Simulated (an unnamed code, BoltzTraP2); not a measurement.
# VOF2: band edges, effective masses and transport, part 2 of 5

Aim: where do the bands of VOF2 have their extrema, how heavy are electrons and holes, and what Seebeck coefficient follows?

unnamed code; DFT PBEsol+U, scalar-relativistic, plane waves, PAW.

So far, gap on the ground-state mesh (eV): step 2 (a first look on a coarse mesh) 2.08.

## 3. Rough relaxation

The start is far from rest, so a rough relaxation on the coarse mesh comes first.

Contents of input.yaml:

```yaml
crystal:
  lattice:
    - [5.057731, -1.865933, 0.0]
    - [5.057731, 1.865933, 0.0]
    - [-0.903721, 0.0, 2.949807]
  atoms:
    - { symbol: V, position: [0.031137, 0.968863, 0.0], spin: 0.88 }
    - { symbol: O, position: [0.481753, 0.518247, 0.0], spin: -0.16 }
    - { symbol: F, position: [0.848281, 0.893739, 0.376185] }
    - { symbol: F, position: [0.106261, 0.151719, 0.623815] }
kpoints:
  mp_grid: { grid: [6, 6, 6] }
hamiltonian:
  xc: pbesol
  hubbard: { sites: [{ species: V, l: d, u_eff: 3.25 }] }
scf:
  occupations: { method: gaussian, width: 0.1 }
output:
  forces: true
  stress: true
  eigenvalues: true
  populations: true
magnetization:
  spin_polarized: true
relax:
  adjacent_minimum: "off"
  f_tol: 0.05
  max_steps: 80
  cell: { stress_tol: 0.5 }
```

Launch:

```
> dft run input.yaml --threads 2 --pin off --max-ram 5120MiB --backend cpu --events-out ev --progress --plain --runs-dir out
```

Numbers of over 12 decimals in the logs are rounded to 6 here.

Log:

```text
[...]
Crystal: 4 atoms, lattice volume = 55.677 Å³
Basis set: ecut = 420 eV, 1091 PW (Γ), exchange–correlation on 80×80×48 points (8 copies of the dense FFT grid, shifted against one another)
Bands: 22, of which v1, the nominal top of the filled ones, is band 17 counted from 1 (16 counted from 0)
Symmetry: 2 space group operations
[...]
k-points: 68 of 216 (time reversal used)
[...]
Starting moments: Σ|m| = 1.04 μB on 2 of 4 sites
[...]
SCF iter   1: F=—  HF=-5054.068515 eV  |F-HF|=—  |Δ(HF+E_count)|=         —  Δρ=2.40e-1 (↑2.40e-1 ↓1.81e-1)  dr2=1.20e2  dr2_m=7.31e-1  M=1.287 μB ∫|m|=1.796 μB  β_m=0.30  ethr=3.10e-3  ⟨swp⟩=5.5  Hψ=13502  notcnv=0
[...]
SCF iter  29: F=-5046.626932 eV  HF=-5046.626932 eV  |F-HF|=8.37e-10  |Δ(HF+E_count)|=   5.36e-9  Δρ=2.09e-6 (↑2.09e-6 ↓1.58e-6)  dr2=4.19e-9  dr2_m=9.44e-10  M=1.000 μB ∫|m|=1.410 μB  ethr=8.33e-11  ⟨swp⟩=1.1  Hψ=8658  notcnv=0
SCF 1 converged in 29 iterations: F = -5046.626932 eV  dr2 = 4.19e-9
[...]
relax step   1: F+E_penalty+E_count = -5046.62693195 eV  Δ(F+E_penalty+E_count) = +0.000e0 eV  max|allowed force component| = 1.173e0 eV/Å  Δτ_max = 0.0000 Å  P = -6.949 GPa  Ω = 55.677 Å³  (29 SCF iters, dr2 threshold 1.00e-7 eV, accepted)
Crystal: 4 atoms, lattice volume = 54.160 Å³
Basis set: ecut = 420 eV, 1041 PW (Γ), exchange–correlation on 80×80×48 points (8 copies of the dense FFT grid, shifted against one another)
[...]
Starting moments: Σ|m| = 1.04 μB on 2 of 4 sites; this step starts from the density that it was given
[...]
iter 1 solved again at ethr=6.05e-5 eV; its pass at ethr=3.10e-3 eV (dr2=2.00e-2 eV) is discarded
[...]
SCF iter   9: F=-5046.691841 eV  HF=-5046.691841 eV  |F-HF|=6.00e-11  |Δ(HF+E_count)|=   1.40e-8  Δρ=2.10e-6 (↑2.10e-6 ↓1.28e-6)  dr2=1.82e-9  dr2_m=8.54e-10  M=1.000 μB ∫|m|=1.360 μB  ethr=4.70e-10  ⟨swp⟩=2.0  Hψ=8785  notcnv=0
SCF 2 converged in 9 iterations: F = -5046.691841 eV  dr2 = 1.82e-9
relax step   2: F+E_penalty+E_count = -5046.69184059 eV  Δ(F+E_penalty+E_count) = -6.491e-2 eV  max|allowed force component| = 6.222e-1 eV/Å  Δτ_max = 0.0050 Å  P = -2.705 GPa  Ω = 54.160 Å³  energy of the carried Pulay correction = +6.941e-3 eV  (9 SCF iters, dr2 threshold 4.00e-7 eV, accepted)
Crystal: 4 atoms, lattice volume = 53.667 Å³
Basis set: ecut = 420 eV, 1029 PW (Γ), exchange–correlation on 80×80×48 points (8 copies of the dense FFT grid, shifted against one another)
[...]
SCF iter   9: F=-5046.706490 eV  HF=-5046.706490 eV  |F-HF|=1.86e-10  |Δ(HF+E_count)|=   1.23e-8  Δρ=2.21e-6 (↑2.21e-6 ↓1.69e-6)  dr2=1.83e-9  dr2_m=1.13e-9  M=1.000 μB ∫|m|=1.333 μB  ethr=3.88e-10  ⟨swp⟩=2.0  Hψ=9570  notcnv=0
SCF 3 converged in 9 iterations: F = -5046.706490 eV  dr2 = 1.83e-9
relax step   3: F+E_penalty+E_count = -5046.70648995 eV  Δ(F+E_penalty+E_count) = -1.465e-2 eV  max|allowed force component| = 2.067e-1 eV/Å  Δτ_max = 0.0154 Å  P = +0.392 GPa  Ω = 53.667 Å³  energy of the carried Pulay correction = +9.240e-3 eV  (9 SCF iters, dr2 threshold 4.00e-7 eV, accepted)
[...]
relax step   4: F+E_penalty+E_count = -5046.70793294 eV  Δ(F+E_penalty+E_count) = -1.443e-3 eV  max|allowed force component| = 8.438e-2 eV/Å  Δτ_max = 0.0273 Å  P = +0.060 GPa  Ω = 53.926 Å³  energy of the carried Pulay correction = +8.029e-3 eV  (9 SCF iters, dr2 threshold 4.00e-7 eV, accepted)
[...]
relax step   5: F+E_penalty+E_count = -5046.70794042 eV  Δ(F+E_penalty+E_count) = -7.482e-6 eV  max|allowed force component| = 9.761e-3 eV/Å  Δτ_max = 0.0095 Å  P = +0.005 GPa  Ω = 54.086 Å³  energy of the carried Pulay correction = +7.285e-3 eV  (8 SCF iters, dr2 threshold 4.00e-7 eV, accepted)
Basis set: ecut = 420 eV, 1041 PW (Γ), exchange–correlation on 72×72×48 points (8 copies of the dense FFT grid, shifted against one another)
[...]
SCF iter   6: F=-5046.702078 eV  HF=-5046.702078 eV  |F-HF|=3.20e-9  |Δ(HF+E_count)|=   1.59e-8  Δρ=2.18e-6 (↑2.18e-6 ↓1.51e-6)  dr2=1.48e-9  dr2_m=4.37e-10  M=1.000 μB ∫|m|=1.334 μB  ethr=1.21e-11  ⟨swp⟩=2.7  Hψ=10236  notcnv=0
SCF 6 converged in 6 iterations: F = -5046.702078 eV  dr2 = 1.48e-9
relax step   6: F+E_penalty+E_count = -5046.70207798 eV  Δ(F+E_penalty+E_count) = +5.862e-3 eV  max|allowed force component| = 9.295e-3 eV/Å  Δτ_max = 0.0000 Å  P = -0.217 GPa  Ω = 54.086 Å³  stress off target by 3.33e-1 GPa  SCF on the basis re-selected at this cell (its energy is not comparable with the rows above)  (6 SCF iters)
basis re-selected at this cell: Δ(F+E_penalty+E_count) = +5.862e-3 eV, ΔP = -0.222 GPa vs the last step (what re-selecting the basis moved, of the pressure what is left beyond the Pulay correction that the steps carried, after the strain that the cell walked since its last selection, with what the two solves' SCF thresholds leave and, on support functions, any second-order correction that the steps lacked; it is no measure of the basis error at this ecutwfc). The dense FFT grid was sized anew with the basis: this SCF ran on 36×36×24 points, the steps before it on 40×40×24, so part of this shift can come from that change (see relax.cell in the input reference). [rest of the remark cut]
SCF converged after 6 iterations
Magnetization: 1.0000 μB (17.0000 up, 16.0000 down)
Absolute magnetization: 1.3351 μB (∫|ρ↑−ρ↓|, with the PAW one-centre terms)
[...]
Per-site moments (μB) at R_I (Å): [(0.748555, 0.672941), (-0.117573, 0.672941), (0.00163984, 0.807414), (0.00163984, 0.807414)]
Free energy (F): -5046.702078 eV
[...]
Internal energy: -5046.702078 eV  (E = F + TS)
E sigma→0 (E₀):  -5046.702078 eV
Fermi energy:    4.109869 eV
[...]
--- Forces (eV/Å), atoms counted from 1 ---
  atom   1  V      0.00000000    -0.00929253     0.00000000
  atom   2  O      0.00000000    -0.00266081     0.00000000
  atom   3  F     -0.00526435     0.00598162    -0.00193682
  atom   4  F      0.00526435     0.00598162     0.00193682
  max |Σ_I F_I| component: 9.90e-6 eV/Å
--- Stress (GPa, compression-positive) ---
       -0.092773       0.000000       0.055448
        0.000000      -0.236594       0.000000
        0.055572       0.000000      -0.320647
  P = ⅓ Tr σ = -0.2167 GPa (-2.167 kbar)
--- Band table (eV; the first three rows and the last of 136) ---
  k-point 0 ↑: bands = [... 13 lower, 1.3825, 1.4054, 2.0011, 2.9843, 5.3741, 5.5162, 6.6704, 7.8705, ... 1 higher]
  k-point 1 ↑: bands = [... 13 lower, 1.3988, 1.4560, 1.7848, 2.9228, 5.3550, 5.4203, 6.8118, 7.6717, ... 1 higher]
  k-point 2 ↑: bands = [... 13 lower, 1.1007, 1.4639, 1.5518, 2.7525, 5.2785, 5.4233, 6.8833, 7.3652, ... 1 higher]
  k-point 67 ↓: bands = [... 13 lower, 0.8556, 1.2511, 1.5301, 6.0460, 6.2870, 7.4400, 7.7965, 7.8495, ... 1 higher]
Occupation matrices written to <dir>
--- Relaxed structure (5 steps of the walk, 5 accepted, 1 SCFs on fresh bases) ---
  F+E_penalty+E_count = -5046.70207798 eV   max|allowed force component| = 9.295e-3 eV/Å   (the final SCF, on the basis selected at the relaxed cell)
  cell:  # Å, volume = 54.0861 Å³
    - [5.046606, -1.856324, 0.012481]
    - [5.046606, 1.856324, 0.012481]
    - [-0.894454, -1.450248628657357e-17, 2.884494]
  atoms:
    - { symbol: V, position: [0.037709, 0.962291, 8.673617379884035e-19] }
    - { symbol: O, position: [0.477119, 0.522881, 0.0] }
    - { symbol: F, position: [0.849375, 0.896770, 0.375324] }
    - { symbol: F, position: [0.103230, 0.150625, 0.624676] }
--- Löwdin populations: 4 sites ---
  site symbol       q [e]    m [muB]
     0      V     11.4665     1.1474
     1      O      6.4966    -0.1651
     2      F      7.4647     0.0030
     3      F      7.4647     0.0030
  spilling = 0.003254 (of n_electrons = 33.000000)
```

The job ended after 2.4 min (2 threads of Arm Neoverse V1, shared host; peak memory 0.56 GiB).

The steps of the relaxation:

| step | energy less that of the first step (eV) | largest force component (eV/Å) | pressure (GPa) | volume (Å³) |
| --- | --- | --- | --- | --- |
| 1 | 0.0000 | 1.1725 | -6.95 | 55.68 |
| 2 | -0.0649 | 0.6222 | -2.71 | 54.16 |
| 3 | -0.0796 | 0.2067 | 0.39 | 53.67 |
| 4 | -0.0810 | 0.0844 | 0.06 | 53.93 |
| 5 | -0.0810 | 0.0098 | 0.00 | 54.09 |
| 6* | -0.0751 | 0.0093 | -0.22 | 54.09 |

Relaxation steps marked * repeat the geometry before them on a plane-wave basis chosen anew for their cell, so energy and pressure can jump there.

The run keeps the 2 symmetry operations that it works with, so distortions that break them were not tested.

| cell as run | before | after | change |
| --- | --- | --- | --- |
| a (Å) | 5.391 | 5.377 | -0.3 % |
| b (Å) | 5.391 | 5.377 | -0.3 % |
| c (Å) | 3.085 | 3.020 | -2.1 % |
| α (°) | 105.95 | 106.01 | +0.1 % |
| β (°) | 105.95 | 106.01 | +0.1 % |
| γ (°) | 40.50 | 40.39 | -0.3 % |
| volume (Å³/atom) | 13.92 | 13.52 | -2.9 % |

The atoms that moved most (Å, as changes of fractional coordinates times the final cell):

| atom | dx | dy | dz | length |
| --- | --- | --- | --- | --- |
| V1 | 0.000 | -0.024 | 0.000 | 0.024 |
| F3 | 0.022 | 0.004 | -0.002 | 0.022 |
| F4 | -0.022 | 0.004 | 0.002 | 0.022 |
| O2 | 0.000 | 0.017 | 0.000 | 0.017 |

The relaxed structure:

```xyz
4
Lattice="5.0466 -1.8563 0.0125 5.0466 1.8563 0.0125 -0.8945 0.0000 2.8845" Properties=species:S:1:pos:R:3 pbc="T T T"
V     5.0466    1.7163    0.0125
O     5.0466    0.0850    0.0125
F     8.4764    0.0880    1.1044
F     0.7224    0.0880    1.8050
```

Numbers from this step:

* free energy: -5046.7021 eV
* absolute magnetization: 1.335 μB
* site moments: 0.7486, -0.1176, 0.001640, 0.001640 μB
* pressure: -0.2167 GPa
* energy per atom: -1261.6755 eV
* volume per atom: 13.52 Å³
* gap by spin: 2.258, 4.080 eV
* gap on the ground-state mesh: 2.258 eV
* direct gap on the ground-state mesh: 2.390 eV

Site moment by atom:

| atom | site moment (μB) |
| --- | --- |
| V1 | 0.749 |
| O2 | -0.118 |
| F3 | 0.002 |
| F4 | 0.002 |

The relaxation ends with a largest force component of 0.0093 eV/Å and a pressure of -0.22 GPa.

## 4. Relaxation

Gaps and masses hang on the geometry, which is therefore relaxed at this level first.

input.yaml, the sections that differ from step 3:

```yaml
crystal:
  lattice:
    - [5.0466062381, -1.8563239207, 0.0124807873]
    - [5.0466062381, 1.8563239207, 0.0124807873]
    - [-0.8944540788, 0.0, 2.8844936082]
  atoms:
    - { symbol: V, position: [0.0377090605, 0.9622909395, 0.0], spin: 0.82 }
    - { symbol: O, position: [0.4771185349, 0.5228814651, 0.0], spin: -0.13 }
    - { symbol: F, position: [0.8493747497, 0.8967703451, 0.3753241297] }
    - { symbol: F, position: [0.1032296549, 0.1506252503, 0.6246758703] }
kpoints:
  mp_grid: { grid: [8, 8, 10] }
scf:
  occupations: { method: gaussian, width: 0.02 }
relax:
  adjacent_minimum: "off"
  f_tol: 0.005
  max_steps: 80
  cell: { stress_tol: 0.05 }
# hamiltonian, output, magnetization: as in step 3
```

Log:

```text
[...]
Crystal: 4 atoms, lattice volume = 54.086 Å³
Basis set: ecut = 420 eV, 1041 PW (Γ), exchange–correlation on 72×72×48 points (8 copies of the dense FFT grid, shifted against one another)
Bands: 21, of which v1, the nominal top of the filled ones, is band 17 counted from 1 (16 counted from 0)
Symmetry: 2 space group operations
[...]
- { symbol: O, position: [0.477626, 0.522374, 0.0] }
    - { symbol: F, position: [0.845967, 0.893888, 0.370125] }
    - { symbol: F, position: [0.106112, 0.154033, 0.629875] }
--- Löwdin populations: 4 sites ---
  site symbol       q [e]    m [muB]
     0      V     11.4682     1.1470
     1      O      6.4965    -0.1648
     2      F      7.4640     0.0031
     3      F      7.4640     0.0031
  spilling = 0.003248 (of n_electrons = 33.000000)
[key lines of the parts left out:]
SCF converged after 7 iterations
Magnetization: 1.0000 μB (17.0000 up, 16.0000 down)
Free energy (F): -5046.703422 eV
Fermi energy:    4.398465 eV
P = ⅓ Tr σ = -0.0065 GPa (-0.065 kbar)
```

Run time: 9.5 min. Hardware: 2 threads; peak memory 0.88 GiB.

Step by step:

| step | energy less that of the first step (eV) | largest force component (eV/Å) | pressure (GPa) | volume (Å³) |
| --- | --- | --- | --- | --- |
| 1 | 0.0000 | 0.0071 | -0.22 | 54.09 |
| 2 | -0.0015 | 0.0089 | -0.06 | 53.82 |
| 3 | -0.0021 | 0.0095 | 0.01 | 53.68 |
| 4 | -0.0021 | 0.0926 | -0.15 | 53.66 |
| 5 | -0.0022 | 0.0009 | 0.00 | 53.66 |
| 6* | -0.0004 | 0.0008 | -0.07 | 53.66 |
| 7 | -0.0016 | 0.0085 | -0.03 | 53.41 |
| 8 | -0.0023 | 0.0009 | -0.01 | 53.28 |
| 9* | -0.0006 | 0.0008 | -0.04 | 53.28 |
| 10 | -0.0017 | 0.0006 | -0.01 | 53.05 |
| 11 | -0.0022 | 0.0003 | 0.00 | 52.94 |
| 12* | -0.0008 | 0.0003 | -0.02 | 52.94 |
| 13 | -0.0019 | 0.0005 | 0.00 | 52.71 |
| 14* | -0.0009 | 0.0004 | -0.01 | 52.71 |

Relaxation steps marked * repeat the geometry before them on a plane-wave basis chosen anew for their cell, so energy and pressure can jump there. Relaxation step 4 was tried and not accepted.

The run keeps the 2 symmetry operations that it works with, so distortions that break them were not tested.

| cell as run | before | after | change |
| --- | --- | --- | --- |
| a (Å) | 5.377 | 5.283 | -1.7 % |
| b (Å) | 5.377 | 5.283 | -1.7 % |
| c (Å) | 3.020 | 3.016 | -0.1 % |
| α (°) | 106.01 | 106.56 | +0.5 % |
| β (°) | 106.01 | 106.56 | +0.5 % |
| γ (°) | 40.39 | 41.10 | +1.7 % |
| volume (Å³/atom) | 13.52 | 13.18 | -2.5 % |

The atoms that moved most (Å, as changes of fractional coordinates times the final cell):

| atom | dx | dy | dz | length |
| --- | --- | --- | --- | --- |
| F4 | 0.026 | 0.001 | 0.015 | 0.030 |
| F3 | -0.026 | 0.001 | -0.015 | 0.030 |

Final coordinates:

```xyz
4
Lattice="4.9469 -1.8543 -0.0296 4.9469 1.8543 -0.0296 -0.9008 0.0000 2.8785" Properties=species:S:1:pos:R:3 pbc="T T T"
V     4.9469    1.7144   -0.0296
O     4.9469    0.0830   -0.0296
F     8.2735    0.0889    1.0139
F     0.7195    0.0889    1.8054
```

This step gave:

- free energy: -5046.7034 eV
- absolute magnetization: 1.334 μB
- site moments: 0.7484, -0.1174, 0.001739, 0.001739 μB
- pressure: -0.006510 GPa
- energy per atom: -1261.6759 eV
- volume per atom: 13.18 Å³
- gap by spin: 2.252, 4.070 eV
- gap on the ground-state mesh: 2.252 eV
- direct gap on the ground-state mesh: 2.385 eV

The relaxation ends with a largest force component of 4.4e-4 eV/Å and a pressure of -0.01 GPa.

## 5. Tight relaxation

The runs that follow take small differences, which need a base closer to rest than an ordinary relaxation gives.

input.yaml, the sections that differ from step 4:

```yaml
crystal:
  lattice:
    - [4.9469247344, -1.8543271894, -0.0295900858]
    - [4.9469247344, 1.8543271894, -0.0295900858]
    - [-0.9008182097, 0.0, 2.8784543872]
  atoms:
    - { symbol: V, position: [0.0377273288, 0.9622726712, 0.0], spin: 0.82 }
    - { symbol: O, position: [0.4776259462, 0.5223740538, 0.0], spin: -0.13 }
    - { symbol: F, position: [0.8459665222, 0.8938877972, 0.3701245413] }
    - { symbol: F, position: [0.1061122028, 0.1540334778, 0.6298754587] }
relax:
  adjacent_minimum: "off"
  f_tol: 0.001
  max_steps: 60
  cell: { stress_tol: 0.01 }
# kpoints, hamiltonian, scf, output, magnetization: as in step 4
```

Log:

```text
[...]
Crystal: 4 atoms, lattice volume = 52.711 Å³
Basis set: ecut = 420 eV, 1025 PW (Γ), exchange–correlation on 72×72×48 points (8 copies of the dense FFT grid, shifted against one another)
Bands: 21, of which v1, the nominal top of the filled ones, is band 17 counted from 1 (16 counted from 0)
Symmetry: 2 space group operations
[...]
- { symbol: F, position: [0.845139, 0.893057, 0.369098] }
    - { symbol: F, position: [0.106943, 0.154861, 0.630902] }
--- Löwdin populations: 4 sites ---
  site symbol       q [e]    m [muB]
     0      V     11.4685     1.1471
     1      O      6.4963    -0.1648
     2      F      7.4641     0.0030
     3      F      7.4641     0.0030
  spilling = 0.003246 (of n_electrons = 33.000000)
[key lines of the parts left out:]
SCF converged after 8 iterations
Magnetization: 1.0000 μB (17.0000 up, 16.0000 down)
Free energy (F): -5046.703438 eV
Fermi energy:    4.471692 eV
P = ⅓ Tr σ = -0.0012 GPa (-0.012 kbar)
```

Elapsed: 9.9 min, on 2 threads; peak memory 0.87 GiB.

Relaxation path:

| step | energy less that of the first step (eV) | largest force component (eV/Å) | pressure (GPa) | volume (Å³) |
| --- | --- | --- | --- | --- |
| 1 | 0.0000 | 0.0005 | -0.01 | 52.71 |
| 2 | -0.0002 | 0.0006 | 0.00 | 52.67 |
| 3 | -0.0004 | 0.0011 | 0.00 | 52.62 |
| 4 | -0.0004 | 0.0010 | 0.00 | 52.62 |
| 5* | 0.0000 | 0.0009 | -0.02 | 52.62 |
| 6 | -0.0004 | 0.0061 | 0.02 | 52.54 |
| 7 | -0.0004 | 0.0051 | -0.01 | 52.55 |
| 8 | -0.0004 | 0.0004 | 0.00 | 52.55 |
| 9* | 0.0000 | 0.0003 | -0.01 | 52.55 |
| 10 | -0.0002 | 0.0001 | 0.00 | 52.50 |
| 11 | -0.0003 | 0.0001 | 0.00 | 52.48 |
| 12* | 0.0000 | 0.0001 | -0.01 | 52.48 |
| 13 | -0.0003 | 0.0001 | 0.00 | 52.43 |
| 14* | 0.0000 | 0.0001 | 0.00 | 52.43 |
| 15 | -0.0001 | 0.0005 | 0.00 | 52.41 |
| 16* | 0.0000 | 0.0005 | 0.00 | 52.41 |
| 17 | -0.0002 | 0.0002 | 0.00 | 52.38 |
| 18* | 0.0000 | 0.0002 | 0.00 | 52.38 |

Relaxation steps marked * repeat the geometry before them on a plane-wave basis chosen anew for their cell, so energy and pressure can jump there.

The run keeps the 2 symmetry operations that it works with, so distortions that break them were not tested.

| cell as run | before | after | change |
| --- | --- | --- | --- |
| a (Å) | 5.283 | 5.256 | -0.5 % |
| b (Å) | 5.283 | 5.256 | -0.5 % |
| c (Å) | 3.016 | 3.017 | +0.0 % |
| α (°) | 106.56 | 106.68 | +0.1 % |
| β (°) | 106.56 | 106.68 | +0.1 % |
| γ (°) | 41.10 | 41.31 | +0.5 % |
| volume (Å³/atom) | 13.18 | 13.09 | -0.6 % |

The relaxed structure:

```cif
data_structure
_symmetry_space_group_name_H-M 'P 1'
_symmetry_Int_Tables_number 1
_cell_length_a 5.2565
_cell_length_b 5.2565
_cell_length_c 3.0167
_cell_angle_alpha 106.676
_cell_angle_beta 106.676
_cell_angle_gamma 41.315
_cell_volume 52.38
loop_
_atom_site_label
_atom_site_type_symbol
_atom_site_fract_x
_atom_site_fract_y
_atom_site_fract_z
_atom_site_occupancy
V1 V 0.03774 0.96226 0.00000 1
O2 O 0.47761 0.52239 0.00000 1
F3 F 0.84514 0.89306 0.36910 1
F4 F 0.10694 0.15486 0.63090 1
```

Numbers from this step:

- site moments: 0.7484, -0.1174, 0.001709, 0.001709 μB
- pressure: -0.001178 GPa
- volume per atom: 13.09 Å³
- gap by spin: 2.249, 4.072 eV
- gap on the ground-state mesh: 2.249 eV
- direct gap on the ground-state mesh: 2.382 eV

The value for the gap on the ground-state mesh stays at 2.25 eV, as in step 4 (changed since: other force threshold).

(Part 2 of 5 ends here.)

[Launcher and loader lines and one remark on files are left out of these logs.]

[Logs are printed without paths, hosts, clocks, repeated set-up lines and the standing remarks that a program may print on its own settings, such as how far it seeks lower states.]

[Hosts, paths, dates, database ids (printed as entryN), source tags and the programs' standing remarks are cut or masked in the printed files.]
